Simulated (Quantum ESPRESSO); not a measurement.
# How volume moves the moments of NaNiO2

How does volume change the magnetic state of NaNiO2?

Calculated with Quantum ESPRESSO 7.5; PBE with U = 6 eV on Ni d (ortho-atomic projectors); plane waves with GBRV 1.5 PBE potentials, no spin-orbit coupling.

## 1. The starting structure

Symmetry: C2/m, No. 12, monoclinic system. Conventional cell: a = 5.330 Å, b = 2.860 Å, c = 5.590 Å, α = 90.00°, β = 110.50°, γ = 90.00°. Nearest to Na lie 6 O at 2.29 to 2.34 Å. Nearest to Ni lie 6 O at 1.95 to 2.17 Å. Nearest to O lie 3 Ni at 1.95 to 2.17 Å and 3 Na at 2.29 to 2.34 Å. Farther neighbours and most contacts between anions are not listed.

The cell comes from the Crystallography Open Database.

## 2. Volume 0.92, ferro +

All lengths scale alike; the factor is that of the volume. Atoms keep their fractional places. Seeded atoms are those given a starting moment.

pw.in

```
&CONTROL
  calculation = 'scf'
  prefix = 'pwscf'
  outdir = './tmp'
  pseudo_dir = './pseudo'
  disk_io = 'nowf'
  tprnfor = .true.
  tstress = .true.
/
&SYSTEM
  ibrav = 0
  nat = 4
  ntyp = 3
  ecutwfc = 40
  ecutrho = 280
  nbnd = 29
  occupations = 'smearing'
  smearing = 'fd'
  degauss = 0.00367493
  nspin = 2
  starting_magnetization(1) = 0
  starting_magnetization(2) = 0.1111
  starting_magnetization(3) = 0
/
&ELECTRONS
  conv_thr = 8d-09
  electron_maxstep = 150
  mixing_beta = 0.3
/
ATOMIC_SPECIES
Na     22.9898 na_pbe_v1.5.uspp.F.UPF
Ni     58.6934 ni_pbe_v1.4.uspp.F.UPF
O      15.9990 o_pbe_v1.2.uspp.F.UPF
CELL_PARAMETERS angstrom
   2.5919492219   -1.3908020215    0.0000000000
   2.5919492219    1.3908020215    0.0000000000
  -1.9039975230    0.0000000000    5.0924726995
ATOMIC_POSITIONS crystal
Na      0.5000000000    0.5000000000    0.5000000000
Ni      0.0000000000    0.0000000000    0.0000000000
O       0.2780000000    0.2780000000    0.7950000000
O       0.7220000000    0.7220000000    0.2050000000
K_POINTS automatic
8 8 4 0 0 0
HUBBARD {ortho-atomic}
U Ni-3d 6.0000
```

On the command line:

```
> OMP_NUM_THREADS=1 mpirun -n 4 pw.x -nk 4 -in pw.in > pw.out
```

The log of the run:

```text
Program PWSCF v.7.5 starts

     Message from routine setup:
     using ibrav=0 with symmetry is DISCOURAGED, use correct ibrav instead

     K-points division:     npool     =       4
     Subspace diagonalization in iterative solution of the eigenvalue problem:

     bravais-lattice index     =            0
     lattice parameter (alat)  =       5.5587  a.u.
     unit-cell volume          =     247.7691 (a.u.)^3
     number of atoms/cell      =            4
     number of atomic types    =            3
     number of electrons       =        39.00
     number of Kohn-Sham states=           29
     kinetic-energy cutoff     =      40.0000  Ry
     charge density cutoff     =     280.0000  Ry
     scf convergence threshold =      8.0E-09
     mixing beta               =       0.3000
     number of iterations used =            8  plain     mixing
     Exchange-correlation= SLA  PW   PBE  PBE
                           (   1   4   3   4   0   0   0)
     Hubbard projectors: ortho-atomic
     Hubbard parameters of DFT+U (Dudarev formulation) in eV:
     U(Ni-3d) =  6.0000

     Internal variables: lda_plus_u =T, lda_plus_u_kind = 0

     Internal variables: orbital_resolved =F, hub_pot_fix =F, apply_U = F

     celldm(1)=   5.558664  celldm(2)=   0.000000  celldm(3)=   0.000000
     celldm(4)=   0.000000  celldm(5)=   0.000000  celldm(6)=   0.000000

     crystal axes: (cart. coord. in units of alat)
               a(1) = (   0.881160  -0.472818   0.000000 )
               a(2) = (   0.881160   0.472818   0.000000 )
               a(3) = (  -0.647284   0.000000   1.731239 )

     reciprocal axes: (cart. coord. in units 2 pi/alat)
               b(1) = (  0.567434 -1.057490  0.212155 )
               b(2) = (  0.567434  1.057490  0.212155 )
               b(3) = ( -0.000000  0.000000  0.577621 )

     PseudoPot. # 1 for Na read from file:
     na_pbe_v1.5.uspp.F.UPF
     Pseudo is Ultrasoft, Zval =  9.0

     PseudoPot. # 2 for Ni read from file:
     ni_pbe_v1.4.uspp.F.UPF
     Pseudo is Ultrasoft + core correction, Zval = 18.0

     PseudoPot. # 3 for O  read from file:
     o_pbe_v1.2.uspp.F.UPF
     Pseudo is Ultrasoft + core correction, Zval =  6.0

     atomic species   valence    mass     pseudopotential
     Na                9.00    22.98980     Na( 1.00)
     Ni               18.00    58.69340     Ni( 1.00)
     O                 6.00    15.99900     O ( 1.00)

     Starting magnetic structure
     atomic species   magnetization
     Na              0.000
     Ni              0.111
     O               0.000

      4 Sym. Ops., with inversion, found

   Cartesian axes

     site n.     atom                  positions (alat units)
         1        Na     tau(   1) = (   0.5575183   0.0000000   0.8656197  )
         2        Ni     tau(   2) = (   0.0000000   0.0000000   0.0000000  )
         3        O      tau(   3) = (  -0.0246656   0.0000000   1.3763353  )
         4        O      tau(   4) = (   1.1397022   0.0000000   0.3549041  )

     number of k points=    78  Fermi-Dirac smearing, width (Ry)=  0.0037
                       cart. coord. in units 2pi/alat
        k(    1) = (   0.0000000   0.0000000   0.0000000), wk =   0.0039062
        k(    2) = (   0.0000000   0.0000000   0.1444052), wk =   0.0078125
        k(    3) = (   0.0000000   0.0000000  -0.2888104), wk =   0.0039062
        k(    4) = (   0.0709292   0.1321863   0.0265193), wk =   0.0156250
        k(    5) = (   0.0709292   0.1321863   0.1709246), wk =   0.0156250
        [... 73 further k-points ...]

     Dense  grid:    19595 G-vectors     FFT dimensions: (  30,  30,  60)

     Smooth grid:     8475 G-vectors     FFT dimensions: (  24,  24,  45)

     Check: negative core charge=   -0.000010
     Generating pointlists ...
     new r_m :   0.3125 (alat units)  1.7369 (a.u.) for type    1
     new r_m :   0.2662 (alat units)  1.4795 (a.u.) for type    2
     new r_m :   0.2662 (alat units)  1.4795 (a.u.) for type    3

     Initial potential from superposition of free atoms

     starting charge      36.9937, renormalised to      39.0000

     STARTING HUBBARD OCCUPATIONS:

     =================== HUBBARD OCCUPATIONS ===================
     ------------------------ ATOM    2 ------------------------
     Tr[ns(  2)] (up, down, total) =   5.00000  3.00000  8.00000
     Atomic magnetic moment for atom   2 =   2.00000
     [... lines left out ...]
     Number of occupied Hubbard levels =    8.0000

     Atomic wfc used for Hubbard projectors are orthogonalized

     Starting wfcs are   26 randomized atomic wfcs +    3 random wfcs

     Self-consistent Calculation

     iteration #  1     ecut=    40.00 Ry     beta= 0.30
     Davidson diagonalization with overlap
     ethr =  1.00E-02,  avg # of iterations =  5.2

     =================== HUBBARD OCCUPATIONS ===================
     ------------------------ ATOM    2 ------------------------
     Tr[ns(  2)] (up, down, total) =   4.64117  1.58376  6.22493
     Atomic magnetic moment for atom   2 =   3.05741
     [... lines left out ...]
     Number of occupied Hubbard levels =    6.2249

     total energy              =    -500.50844318 Ry
     estimated scf accuracy    <      10.10281248 Ry

     total magnetization       =     3.12 Bohr mag/cell
     absolute magnetization    =     3.22 Bohr mag/cell

     iteration #  2     ecut=    40.00 Ry     beta= 0.30
     Davidson diagonalization with overlap
     ethr =  1.00E-02,  avg # of iterations =  2.2

     total energy              =    -502.27541160 Ry
     estimated scf accuracy    <       5.38594868 Ry

     total magnetization       =     0.97 Bohr mag/cell
     absolute magnetization    =     0.99 Bohr mag/cell

     [... further iterations left out ...]

     iteration # 18     ecut=    40.00 Ry     beta= 0.30
     Davidson diagonalization with overlap
     ethr =  1.27E-10,  avg # of iterations =  1.2

     total energy              =    -503.07130114 Ry
     estimated scf accuracy    <       0.00000001 Ry

     total magnetization       =     1.00 Bohr mag/cell
     absolute magnetization    =     1.26 Bohr mag/cell

     iteration # 19     ecut=    40.00 Ry     beta= 0.30
     Davidson diagonalization with overlap
     ethr =  3.19E-11,  avg # of iterations =  1.5

     Magnetic moment per site  (integrated on atomic sphere of radius R)
     atom   1 (R=0.312)  charge=  7.9566  magn=  0.0013
     atom   2 (R=0.266)  charge= 15.1553  magn=  0.9961
     atom   3 (R=0.266)  charge=  5.2528  magn= -0.0152
     atom   4 (R=0.266)  charge=  5.2528  magn= -0.0152

     End of self-consistent calculation

     =================== HUBBARD OCCUPATIONS ===================
     ------------------------ ATOM    2 ------------------------
     Tr[ns(  2)] (up, down, total) =   4.59484  3.57376  8.16861
     Atomic magnetic moment for atom   2 =   1.02108
     [... lines left out ...]
     Number of occupied Hubbard levels =    8.1686

     Number of k-points >= 100: set verbosity='high' to print the bands.

     the Fermi energy is    10.2544 ev

!    total energy              =    -503.07130128 Ry
     estimated scf accuracy    <          1.5E-09 Ry
     smearing contrib. (-TS)   =      -0.00002627 Ry
     internal energy E=F+TS    =    -503.07127501 Ry

     The total energy is F=E-TS. E is the sum of the following terms:
     one-electron contribution =    -332.33347462 Ry
     hartree contribution      =     186.71947284 Ry
     xc contribution           =     -64.71208024 Ry
     ewald contribution        =    -292.89622661 Ry
     Hubbard energy            =       0.15103361 Ry

     total magnetization       =     1.00 Bohr mag/cell
     absolute magnetization    =     1.26 Bohr mag/cell

     convergence has been achieved in  19 iterations

     Forces acting on atoms (cartesian axes, Ry/au):

     atom    1 type  1   force =     0.00000000    0.00000000    0.00000000
     atom    2 type  2   force =     0.00000000    0.00000000    0.00000000
     atom    3 type  3   force =     0.00665823   -0.00000000    0.00488187
     atom    4 type  3   force =    -0.00665823   -0.00000000   -0.00488187

     Total force =     0.011676     Total SCF correction =     0.000062

     Computing stress (Cartesian axis) and pressure

          total   stress  (Ry/bohr**3)                   (kbar)     P=      160.94
   0.00112250  -0.00000000  -0.00000875          165.13       -0.00       -1.29
  -0.00000000   0.00121664   0.00000000           -0.00      178.97        0.00
  -0.00000875   0.00000000   0.00094298           -1.29        0.00      138.72

=------------------------------------------------------------------------------=
   JOB DONE.
=------------------------------------------------------------------------------=
```

It took 47 s on 4 MPI ranks of Arm Neoverse V1, shared host; peak memory 0.44 GiB; 3.1 min of CPU time.

Spin moment in the atom's sphere by atom:

```tsv
atom	spin moment in the atom's sphere (μB)
Na1	0.001
Ni2	0.996
O3	-0.015
O4	-0.015
```

Numbers from this step:

```yaml
smearing_term_ts: 3.57e-4 eV
pressure: 16.09 GPa
magnetization: 1 μB
absolute_magnetization: 1.257 μB
final_state: ferromagnetic
```

## 3. Volume 0.92, antiferro q=(1/2,1/2,0) +-

The wavevector q is in fractions of the reciprocal vectors of the crystal's primitive cell, as the cells of these inputs are built from it; moments change sign between cells as cos(2π q·R).

pw.in

```
&CONTROL
  calculation = 'scf'
  prefix = 'pwscf'
  outdir = './tmp'
  pseudo_dir = './pseudo'
  disk_io = 'nowf'
  tprnfor = .true.
  tstress = .true.
/
&SYSTEM
  ibrav = 0
  nat = 8
  ntyp = 4
  ecutwfc = 40
  ecutrho = 280
  nbnd = 51
  occupations = 'smearing'
  smearing = 'fd'
  degauss = 0.00367493
  nspin = 2
  starting_magnetization(1) = 0
  starting_magnetization(2) = 0.1111
  starting_magnetization(3) = -0.1111
  starting_magnetization(4) = 0
/
&ELECTRONS
  conv_thr = 1.6d-08
  electron_maxstep = 150
  mixing_beta = 0.3
/
ATOMIC_SPECIES
Na     22.9898 na_pbe_v1.5.uspp.F.UPF
Ni1    58.6934 ni_pbe_v1.4.uspp.F.UPF
Ni2    58.6934 ni_pbe_v1.4.uspp.F.UPF
O      15.9990 o_pbe_v1.2.uspp.F.UPF
CELL_PARAMETERS angstrom
   5.1838984438   -2.7816040430    0.0000000000
   5.1838984438    0.0000000000    0.0000000000
  -1.9039975230    0.0000000000    5.0924726995
ATOMIC_POSITIONS crystal
Na      0.0000000000    0.5000000000    0.5000000000
Na      0.5000000000    0.5000000000    0.5000000000
Ni1     0.0000000000    0.0000000000    0.0000000000
Ni2     0.5000000000    0.0000000000    0.0000000000
O       0.0000000000    0.2780000000    0.7950000000
O       0.5000000000    0.2780000000    0.7950000000
O       0.0000000000    0.7220000000    0.2050000000
O       0.5000000000    0.7220000000    0.2050000000
K_POINTS automatic
4 8 4 0 0 0
HUBBARD {ortho-atomic}
U Ni1-3d 6.0000
U Ni2-3d 6.0000
```

The log of the run:

```text
     [... lines left out ...]
Program PWSCF v.7.5 starts
     [... lines left out ...]
     number of atoms/cell      =            8
     [... lines left out ...]
     number of electrons       =        78.00
     number of Kohn-Sham states=           51
     kinetic-energy cutoff     =      40.0000  Ry
     charge density cutoff     =     280.0000  Ry
     scf convergence threshold =      1.6E-08
     [... lines left out ...]
      4 Sym. Ops., with inversion, found
     [... lines left out ...]
     number of k points=    46  Fermi-Dirac smearing, width (Ry)=  0.0037
     [... lines left out ...]
     iteration # 21     ecut=    40.00 Ry     beta= 0.30
     [... lines left out ...]
     Magnetic moment per site  (integrated on atomic sphere of radius R)
     atom   1 (R=0.156)  charge=  7.9565  magn=  0.0014
     atom   2 (R=0.156)  charge=  7.9565  magn= -0.0014
     atom   3 (R=0.133)  charge= 15.1551  magn=  1.0155
     atom   4 (R=0.133)  charge= 15.1551  magn= -1.0154
     atom   5 (R=0.133)  charge=  5.2531  magn=  0.1581
     atom   6 (R=0.133)  charge=  5.2531  magn= -0.1581
     atom   7 (R=0.133)  charge=  5.2531  magn=  0.1581
     atom   8 (R=0.133)  charge=  5.2531  magn= -0.1581
     [... lines left out ...]
     Tr[ns(  3)] (up, down, total) =   4.60418  3.56333  8.16751
     [... lines left out ...]
     Tr[ns(  4)] (up, down, total) =   3.56339  4.60413  8.16752
     [... lines left out ...]
     the Fermi energy is    10.1799 ev
!    total energy              =   -1006.14301794 Ry
     estimated scf accuracy    <          8.5E-09 Ry
     smearing contrib. (-TS)   =      -0.00001204 Ry
     [... lines left out ...]
     total magnetization       =     0.00 Bohr mag/cell
     absolute magnetization    =     2.88 Bohr mag/cell
     convergence has been achieved in  21 iterations
     [... lines left out ...]
     Total force =     0.015130     Total SCF correction =     0.000061
     [... lines left out ...]
          total   stress  (Ry/bohr**3)                   (kbar)     P=      162.60
     [... lines left out ...]
```

Run time: 2.8 min. Hardware: 4 MPI ranks; peak memory 0.74 GiB.

Spin moment in the atom's sphere by atom:

```tsv
atom	spin moment in the atom's sphere (μB)
Na1	0.00
Na2	0.00
Ni3	1.02
Ni4	-1.02
O5	0.16
O6	-0.16
O7	0.16
O8	-0.16
```

This step gave:

| Property | Result |
| --- | --- |
| smearing term TS | 1.64e-4 eV |
| pressure | 16.26 GPa |
| magnetization | 0 μB |
| absolute magnetization | 2.875 μB |
| final state | antiferromagnetic |

(Part 1 of 2 ends here.)

[Logs and program files are shortened in this print: banners, set-up blocks, solver, clock and traceback lines can be left out without a mark of their own.]

[Logs are printed without paths, hosts, clocks, repeated set-up lines and the standing remarks that a program may print on its own settings, such as how far it seeks lower states.]

[Hosts, paths, dates, database ids (printed as entryN), source tags and the programs' standing remarks are cut or masked in the printed files.]

[Where a cell is said to come from a database of computed structures, the database is the Materials Project.]
